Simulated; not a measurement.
# Calculated records

**TbTl (Pm-3m): from the cell to its phonons**

It takes space group Pm-3m (No. 221, cubic). Conventional cell: a = 3.761 Å, b = 3.761 Å, c = 3.761 Å, α = 90.00°, β = 90.00°, γ = 90.00°. Nearest to Tb lie 8 Tl at 3.26 Å. Tl has 8 Tb at 3.26 Å nearest. Farther neighbours are not listed.

* method: DFT PBEsol, scalar-relativistic, plane waves, PAW
* program: unnamed code
* settings of one run: cutoff 420 eV, 12×12×12 k-mesh, 4×4×4 q-mesh, Gaussian occupations, smearing width 0.15 eV, collinear spin, starting moments 6.49 0 μB
* cost: 2 runs, 21 min in all on 8 threads of Arm Neoverse V2, shared host (the runs of this entry)
* notes: In doubt: a part-filled 4f shell, where there is one, can sit in one of many states, so energies may not be the lowest and differences between runs may mislead; derivatives with an open 4f shell can jump between states, which bears on forces and vibrations. The run is spin-polarised, with a total moment of 6.03 μB a cell (absolute 6.08). The program’s warnings: given moment on shells, unstable at wavevector and vibrations at or below zero. The ferromagnetic order comes from parallel starting moments and need not be the ground state. With no gap, or one that is small against the smearing, the frequencies hang on the k mesh and the smearing, most of all near Kohn anomalies. Spin-orbit coupling is left out, which can matter for the heavy elements here. These are harmonic frequencies at zero temperature: anharmonic shifts, linewidths and thermal expansion are left out.
* space group (within 0.01 Å): Pm-3m
* volume per atom: 26.6 Å³
* electronic character: no gap on this mesh
* imaginary modes on the 4×4×4 q mesh: yes
* net magnetic moment of the cell as run: 6.03 μB

Modes are clearly imaginary (beyond 10i cm⁻¹) at 1 of the 10 irreducible wavevectors, most at q = (0, 0.25, 0.25) (72.5i cm⁻¹), so this structure is not a minimum of the energy. The optical modes at Γ form one degenerate level at 88 cm⁻¹.

[Hosts, paths, dates, database ids (printed as entryN), source tags and the programs' standing remarks are cut or masked in the printed files.]
